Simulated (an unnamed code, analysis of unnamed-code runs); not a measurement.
## V_Si-V_Si in Si (Fd-3m): charge-transition levels and formation energies

Wanted: the transition levels of a complex in Si (Fd-3m), from a cell of 64 host atoms with 2 Si taken out.

Program: the unnamed code. Level of theory: place-levels on r2SCAN runs: charge-transition levels and formation energies with image-charge correction and potential alignment at the atomic sites. Results are calculated unless marked as measured.

**Measured values to reproduce.**

“Enhanced near-infrared absorber: two-step fabricated structured black silicon and its device application” (2018, pmc:6179974) reports for Si, diamond cubic, by absorptance spectroscopy with Tauc analysis (unstructured n-type silicon wafer, reference for black silicon, 300 K): band gap (indirect optical gap from Tauc plot of Kubelka-Munk function) 1.12 eV [Extrapolated Tauc tangent of Kubelka-Munk function at room temperature; phonon-assisted …].

### 1. The structure

The cell holds 62 atoms: 62 Si. Cell: a = 10.888 Å, b = 10.888 Å, c = 10.888 Å, α = 90.0°, β = 90.0°, γ = 90.0°. It derives from Si (space group Fd-3m). Nearest the centre at fractional (0.438, 0.438, 0.562): Si12 at 2.97 Å, Si26 at 2.97 Å, Si41 at 2.97 Å, Si22 at 2.97 Å, Si37 at 2.97 Å, Si59 at 2.97 Å, Si56 at 4.03 Å, Si57 at 4.03 Å.

Coordinates:

```xyz
62
Lattice="10.8885 0.0000 0.0000 0.0000 10.8885 0.0000 0.0000 0.0000 10.8885" Properties=species:S:1:pos:R:3 pbc="T T T"
Si    0.0000    0.0000    0.0000
Si    0.0000    2.7221    2.7221
Si    2.7221    0.0000    2.7221
Si    2.7221    2.7221    0.0000
Si    1.3611    1.3611    1.3611
Si    1.3611    4.0832    4.0832
Si    4.0832    1.3611    4.0832
Si    4.0832    4.0832    1.3611
Si    0.0000    0.0000    5.4442
Si    0.0000    2.7221    8.1664
Si    2.7221    0.0000    8.1664
Si    2.7221    2.7221    5.4442
Si    1.3611    1.3611    6.8053
Si    1.3611    4.0832    9.5274
Si    4.0832    1.3611    9.5274
Si    0.0000    5.4442    0.0000
Si    0.0000    8.1664    2.7221
Si    2.7221    5.4442    2.7221
Si    2.7221    8.1664    0.0000
Si    1.3611    6.8053    1.3611
Si    1.3611    9.5274    4.0832
Si    4.0832    6.8053    4.0832
Si    4.0832    9.5274    1.3611
Si    0.0000    5.4442    5.4442
Si    0.0000    8.1664    8.1664
Si    2.7221    5.4442    8.1664
Si    2.7221    8.1664    5.4442
Si    1.3611    6.8053    6.8053
Si    1.3611    9.5274    9.5274
Si    4.0832    6.8053    9.5274
Si    4.0832    9.5274    6.8053
Si    5.4442    0.0000    0.0000
Si    5.4442    2.7221    2.7221
Si    8.1664    0.0000    2.7221
Si    8.1664    2.7221    0.0000
Si    6.8053    1.3611    1.3611
Si    6.8053    4.0832    4.0832
Si    9.5274    1.3611    4.0832
Si    9.5274    4.0832    1.3611
Si    5.4442    0.0000    5.4442
Si    5.4442    2.7221    8.1664
Si    8.1664    0.0000    8.1664
Si    8.1664    2.7221    5.4442
Si    6.8053    1.3611    6.8053
Si    6.8053    4.0832    9.5274
Si    9.5274    1.3611    9.5274
Si    9.5274    4.0832    6.8053
Si    5.4442    5.4442    0.0000
Si    5.4442    8.1664    2.7221
Si    8.1664    5.4442    2.7221
Si    8.1664    8.1664    0.0000
Si    6.8053    6.8053    1.3611
Si    6.8053    9.5274    4.0832
Si    9.5274    6.8053    4.0832
Si    9.5274    9.5274    1.3611
Si    5.4442    8.1664    8.1664
Si    8.1664    5.4442    8.1664
Si    8.1664    8.1664    5.4442
Si    6.8053    6.8053    6.8053
Si    6.8053    9.5274    9.5274
Si    9.5274    6.8053    9.5274
Si    9.5274    9.5274    6.8053
```

Known beforehand: the electronic dielectric constant, 13.23, and the static one, 13.23, computed on the host (DFPT, PBEsol, on the LDA cell), and a cell off the functional's own equilibrium shifts the ionic part.

The cell's shortest repeat is 10.9 Å.

### 2. What was run first

A transition level is the Fermi level at which two charge states cost the same, so each charge needs its own total energy, at its own relaxed structure.

Each atom starts 0.05 Å or so off its site in a random direction: a symmetric start keeps its symmetry, and would miss off-centre moves and Jahn–Teller distortions. Forces are taken at the zone centre alone. The cell holds 1 electron more than the neutral one, with a uniform background that keeps it neutral on the whole. The electron count is odd, so at least one spin is unpaired; this run locks the moment at 1 μB.

The sampling was tested on the host first: at the k-points planned (1x1x1 Gamma-centred) its energy lies 0.102 eV an atom from the dense-mesh value, so the final energies take a denser sampling.

One of the inputs; charge, spin and start change from state to state.

Input file qm1_M1.relax_smeared/input.yaml:

```yaml
crystal:
  lattice:
    - [5.44424643, 0.0, 0.0]
    - [0.0, 5.44424643, 0.0]
    - [0.0, 0.0, 5.44424643]
  atoms:
    - { symbol: Si, position: [0.0, 0.0, 0.0] }
    - { symbol: Si, position: [0.0, 0.5, 0.5] }
    - { symbol: Si, position: [0.5, 0.0, 0.5] }
    - { symbol: Si, position: [0.5, 0.5, 0.0] }
    - { symbol: Si, position: [0.25, 0.25, 0.25] }
    - { symbol: Si, position: [0.25, 0.75, 0.75] }
    - { symbol: Si, position: [0.75, 0.25, 0.75] }
    - { symbol: Si, position: [0.75, 0.75, 0.25] }
  supercell: [2, 2, 2]
  defects: [{ vacancy: 56 }, { vacancy: 15 }]
total_charge: -1
basis:
  ecutwfc: 500
  xc_grid: 2
hamiltonian:
  xc: r2scan
kpoints:
  mp_grid: { grid: [1, 1, 1] }
magnetization:
  spin_polarized: true
  initial_magnetization: 1
  spin_locking: { lock_magnetization: hard }
scf:
  occupations: { method: fermi_dirac, width: 0.01 }
  max_iter: 60
output:
  forces: true
  charged_corrections:
    epsilon: 13.23
    static_epsilon: 13.23
    defect_position: [0.4375, 0.4375, 0.5625]
relax:
  f_tol: 0.01
  max_steps: 80
  random_displacement: { amplitude: 0.05, seed: 4573 }
checkpoint:
  write: "../qm1_M1.relax_smeared.run"
  compress: false
  write_wavefunctions: true
  write_every: 100000
```

Run with:

```
> dft run input.yaml --threads 4 --pin off --max-ram 8478MiB --backend cpu --events-out ev --progress --plain --runs-dir out
```

Defect states can disperse in a cell of this size, so the energy is taken again at a 2×2×2 shifted mesh, on the relaxed structure.

The run of this state that the levels use, under r2SCAN:

Input file qm1_M1.point/input.yaml:

```yaml
crystal:
  checkpoint: "../qm1_M1.relax_smeared.run"
  host: checkpoint
total_charge: -1
basis:
  ecutwfc: 500
  xc_grid: 2
hamiltonian:
  xc: r2scan
kpoints:
  mp_grid: { grid: [2, 2, 2], shift: [0.5, 0.5, 0.5] }
magnetization:
  spin_polarized: true
  initial_magnetization: 1
  spin_locking: { lock_magnetization: hard }
scf:
  occupations: { method: fermi_dirac, width: 0.01 }
  max_iter: 60
output:
  forces: true
  eigenvalues: true
  charged_corrections:
    epsilon: 13.23
    static_epsilon: 13.23
    defect_position: [0.4375, 0.4375, 0.5625]
  eigenstates: { localisation: true }
  populations: true
  efg: {}
  band_densities: [{ bands: [v1, v1] }, { bands: [c1, c1] }]
  write_density: true
  write_potential: true
  volumetric_format: npy
  elf: true
checkpoint:
  read: "../qm1_M1.relax_smeared.run"
  write: "../qm1_M1.point.run"
  compress: false
  write_wavefunctions: false
  write_every: 100000
```

Relaxations under r2SCAN at the zone centre alone; times on 4 threads of Arm Neoverse V1, shared host:

```tsv
charge	moment (μB)	occupations	outcome	steps	largest displacement against the far atoms (Å)	time
0	0	fermi-dirac	converged	14	0.14	3 min
−1	1	fermi-dirac	converged	5	0.12	5 min
+1	1	fermi-dirac	converged	8	0.08	4.5 min
0	2	fermi-dirac	converged	5	0.07	3 min
```

Single points under r2SCAN at a 2×2×2 shifted mesh; times on 4 threads of Arm Neoverse V1, shared host:

```tsv
charge	moment (μB)	occupations	outcome	time
0	0	fermi-dirac	converged	2.4 min
−1	1	fermi-dirac	converged	13 min
+1	1	fermi-dirac	converged	6.3 min
0	2	fermi-dirac	converged	7.4 min
```

Distances (Å) from the ideal centre to the nearest atoms after relaxation with r2SCAN:

```tsv
charge	moment (μB)	1.	2.	3.	4.	5.	6.
−1	1	Si 2.88	Si 2.88	Si 2.89	Si 2.89	Si 2.91	Si 2.92
0	0	Si 2.88	Si 2.89	Si 2.92	Si 2.92	Si 2.93	Si 2.93
0	2	Si 2.93	Si 2.93	Si 2.93	Si 2.93	Si 2.93	Si 2.94
+1	1	Si 2.94	Si 2.95	Si 2.98	Si 2.98	Si 2.98	Si 2.99
```

### 3. Levels against the band edges, r2SCAN

A charged cell interacts with its images and the background, and its potential has another zero than the host's. place-levels removes the first by a point-charge model, screened by the static dielectric constant since the ions have relaxed around the charge, and the second by comparing potentials at atoms far from the defect.

The host is a run of the defect-free crystal in the same cutoffs, grids and k-points, so that basis and sampling errors cancel in part in the differences. The host is run in a cell of 8 atoms on a matching mesh. Its band edges are searched through the zone by a band path, so the gap is smaller than, or equal to, that on the mesh. Chemical potentials are energies per atom of Si (diamond), run with the same functional and cutoff.

Input file levels.point.yaml:

```yaml
host:
  run: host.point.run
states: [q0.point.run, qm1_M1.point.run, qp1_M1.point.run, q0_M2.point.run]
geometry_from:
  q0.point.run: q0.relax_smeared.run
  qm1_M1.point.run: qm1_M1.relax_smeared.run
  qp1_M1.point.run: qp1_M1.relax_smeared.run
  q0_M2.point.run: q0_M2.relax_smeared.run
chemical_potentials:
  Si:
    energy: -639.066011
    dataset: "<sha256 of the dataset>"
epsilon: 13.23
static_epsilon: 13.23
vertical:
  - { from: qm1_M1.point.run, to: qm1_M1.point_neutral.run }
  - { from: qp1_M1.point.run, to: qp1_M1.point_neutral.run }
```

Run with:

```
> dft place-levels levels.point.yaml -- --threads 4 --pin off --max-ram 8478MiB
```

Numbers of over 12 decimals in the logs are rounded to 6 here.

Output:

```text
[... repeated set-up lines and file paths are left out, and long positions are rounded to six places ...]
(+1/0) 0.041 eV above the valence edge, 0.729 eV under the conduction edge
(0/-1) 0.419 eV above the valence edge, 0.351 eV under the conduction edge
formation energy of charge +1: +6.052 eV with the Fermi level at the valence edge
formation energy of charge 0: +6.093 eV with the Fermi level at the valence edge
formation energy of charge -1: +6.512 eV with the Fermi level at the valence edge
vertical -1 to 0: no energy, since no alignment is typed
  the change from vertical[0].from (qm1_M1.point.run) to vertical[0].to (qm1_M1.point_neutral.run): by its potential at epsilon 13.23 it stands at 0.419 0.418 0.561, with an rms radius of about 4.5 Å (2.7 2.6 2.6 Å across the planes of the cell's vectors); [...]
vertical +1 to 0: no energy, since no alignment is typed
  the change from vertical[1].from (qp1_M1.point.run) to vertical[1].to (qp1_M1.point_neutral.run): by its potential at epsilon 13.23 it stands at 0.437 0.438 0.563, with an rms radius of about 4.1 Å (2.4 2.4 2.4 Å across the planes of the cell's vectors); [...]
  edges by r2scan, gap 0.770 eV; the host is sampled to repeats of 30.80 Å
  the defect's cells are sampled to repeats of 30.80 Å, like sampling
  charge +1: -39622.0908 eV with its correction of -0.284 eV, at epsilon 13.23, aligned at sites: -0.4259 eV, mean over 32 atomic sites at or beyond 5.44 Å from the defect at [0.4375, 0.4375, 0.5625], with -0.004561 for the charge's moments and without [...]
  states[2] (qp1_M1.point.run): levels filled in part (TS 0.003 eV): its energy is of no whole electron's
  charge 0: +0.000 eV for its dipole among its images, +0.000 omitted
  states[3] (q0_M2.point.run): levels filled in part (TS 0.006 eV): its energy is of no whole electron's
  charge -1: -39609.4770 eV with its correction of +0.504 eV, at epsilon 13.23, aligned at sites: -0.3621 eV, mean over 32 atomic sites at or beyond 5.44 Å from the defect at [0.4375, 0.4375, 0.5625], with -0.001674 for the charge's moments and without [...]
  states[1] (qm1_M1.point.run): levels filled in part (TS 0.002 eV): its energy is of no whole electron's
  charge 0: states[0] (q0.point.run) stands 0.034 eV higher, with a moment of 0.00 μB against 2.00
  states[0] (q0.point.run): levels filled in part (TS 0.001 eV): its energy is of no whole electron's
  of states[2] (qp1_M1.point.run): it parts from the run at its places by a charge that spreads by about 2.4 Å along one vector (1.9 Å or more is wide), by its potential at epsilon 13.23, taken for that of held ions (one typed too small widens it), where the [...]
  of states[3] (q0_M2.point.run): stability_check_not_made
  of states[1] (qm1_M1.point.run): it parts from the run at its places by a charge that spreads by about 2.7 Å along one vector (1.9 Å or more is wide), by its potential at epsilon 13.23, taken for that of held ions (one typed too small widens it), where the [...]
  vertical[0].from (qm1_M1.point.run): levels filled in part (TS 0.002 eV): its energy is of no whole electron's
  of vertical[0].from (qm1_M1.point.run): its moments are held at its close (magnetization.spin_locking), by a field of 0.014 eV a Bohr magneton, and its energy and levels are of the state that this holds: a run that lets them go can end lower; [...]
  vertical[0].to (qm1_M1.point_neutral.run): levels filled in part (TS 0.005 eV): its energy is of no whole electron's
  vertical[1].from (qp1_M1.point.run): levels filled in part (TS 0.003 eV): its energy is of no whole electron's
  of vertical[1].from (qp1_M1.point.run): its moments are held at its close (magnetization.spin_locking), by a field of 0.025 eV a Bohr magneton, and its energy and levels are of the state that this holds: a run that lets them go can end lower; [...]
  vertical[1].to (qp1_M1.point_neutral.run): levels filled in part (TS 0.005 eV): its energy is of no whole electron's
```

The job ended after 0.51 s (4 threads of Arm Neoverse V1, shared host).

Levels between the charges placed, in eV above the valence top:

```tsv
	gap (eV)	(+1/0)	(0/−1)
r2SCAN	0.77	0.04	0.42
```

Corrections by state:

```tsv
charge	moment (μB)	image terms and alignment (eV)	band filling (eV)	ε used	over the lowest of its charge, as the program ranks them, band filling apart (eV)
+1	1.0	-0.284	-	13.23	0.000
0	2.0	0.000	-	-	0.000
−1	1.0	0.504	-	13.23	0.000
0	0.0	0.000	-	-	0.034
```

The charged structures listed were also run neutral, and place-levels reads from each pair, by the potential or the spins, how wide the charge is by which they differ; that can be the carrier of either run.

```tsv
charge	rms radius (Å)	spread where it is widest against the cell (Å)	wide from (Å)	reading
+1	4.1	2.41	1.89	wide
−1	4.5	2.67	1.89	wide
```

The neutral runs of these pairs need not share the spin of the lowest neutral state, and very wide values only mean spread over the cell.

From the program's caveats on the states, each cut to its opening words:

- charge +1 (1 μB): it parts from the run at its places by a charge that spreads by about 2.4 Å along one vector (1.9 Å or more is wide), by its potential at epsilon 13.23, taken [...]
- charge +1 (1 μB): its moments are held at its close (magnetization.spin_locking), by a field of 0.025 eV a Bohr magneton, and its energy and levels are of the state that this [...]
- charge +1 (1 μB), 0 (2 μB), −1 (1 μB): flagged: stability check not made
- charge −1 (1 μB): it parts from the run at its places by a charge that spreads by about 2.7 Å along one vector (1.9 Å or more is wide), by its potential at epsilon 13.23, taken [...]
- charge −1 (1 μB): its moments are held at its close (magnetization.spin_locking), by a field of 0.014 eV a Bohr magneton, and its energy and levels are of the state that this [...]

Chemical potentials of the elements' reference phases, run alike. Formation energies (elemental references), with the Fermi level at the valence top and at the conduction bottom (gap 0.77 eV):

```tsv
charge	at valence top (eV)	at conduction bottom (eV)	correction included (eV)
+1	6.05	6.82	-0.28
0	6.09	6.09	0.00
−1	6.51	5.74	0.50
```

| Fermi level (eV) | lowest formation energy (eV) |
| --- | --- |
| 0.00 | 6.05 |
| 0.07 | 6.09 |
| 0.14 | 6.09 |
| 0.21 | 6.09 |
| 0.28 | 6.09 |
| 0.35 | 6.09 |
| 0.42 | 6.09 |
| 0.49 | 6.02 |
| 0.56 | 5.95 |
| 0.63 | 5.88 |
| 0.70 | 5.81 |
| 0.77 | 5.74 |

### 4. Results

```yaml
gap_of_the_host: 0.77 eV (r2SCAN)
level_plus_1_over_0: 0.04 eV above the valence top
level_0_minus_1: 0.42 eV above the valence top
lowest_of_the_charges_placed_just_above_the_valence_top_0p02_ev: +1
lowest_of_the_charges_placed_just_below_the_conduction_bottom_0p02_ev: −1
lowest_formation_energy_at_mid_gap_of_the_charges_run_elemental_references: 6.09 eV
```

**Reading.** Of the charges placed (−1, 0 and +1), the lowest changes at 0.04 eV (+1/0) and 0.42 eV (0/−1) above the valence top, in a gap of 0.77 eV. (+1/0) and (0/−1) lie nearer to a band edge than the share of the finite-size correction in them (0.28 and 0.50 eV), and that correction holds for a localised charge alone. (+1/0) lies 0.04 eV from a band edge, less than the doubt on such levels. Charges above +1 and below −1 were not placed, so these runs say nothing of levels that involve them. States placed: +1 at 1 μB; 0 at 2 μB and 0 μB; −1 at 1 μB. Other spin states or structures, where not listed, weren't placed. What this leaves open: r2SCAN makes the gap too small and tends to spread out bound carriers; force components of up to 0.22 eV/Å remain in a run at the final settings.

Computed beside measured:

```
                             quantity  measured           r2SCAN
band gap (least gap of the host) (eV)      1.12  0.77 (-0.35 eV)
```

Measured values from pmc:6179974 (2018).

How well it matches: The band gap is off by -0.35 eV: fair agreement. Local and semilocal functionals usually give gaps below the measured ones. An optical gap can lie under the band gap by the exciton's binding. Zero-point and thermal motion shift the measured gap.

[Logs are printed without paths, hosts, clocks, repeated set-up lines and the standing remarks that a program may print on its own settings, such as how far it seeks lower states.]

[Hosts, paths, dates, database ids (printed as entryN), source tags and the programs' standing remarks are cut or masked in the printed files.]

[Where a table of states has a column of steps, it counts the stored structures, which are thinned; the runs took as many ionic steps or more.]

[A defect's name tells the site on which it was built; relaxed atoms can leave that site.]

[For some hosts the program warned that the k-mesh of the response run may be too coarse for force constants and the static dielectric constant; such warnings are not shown here.]
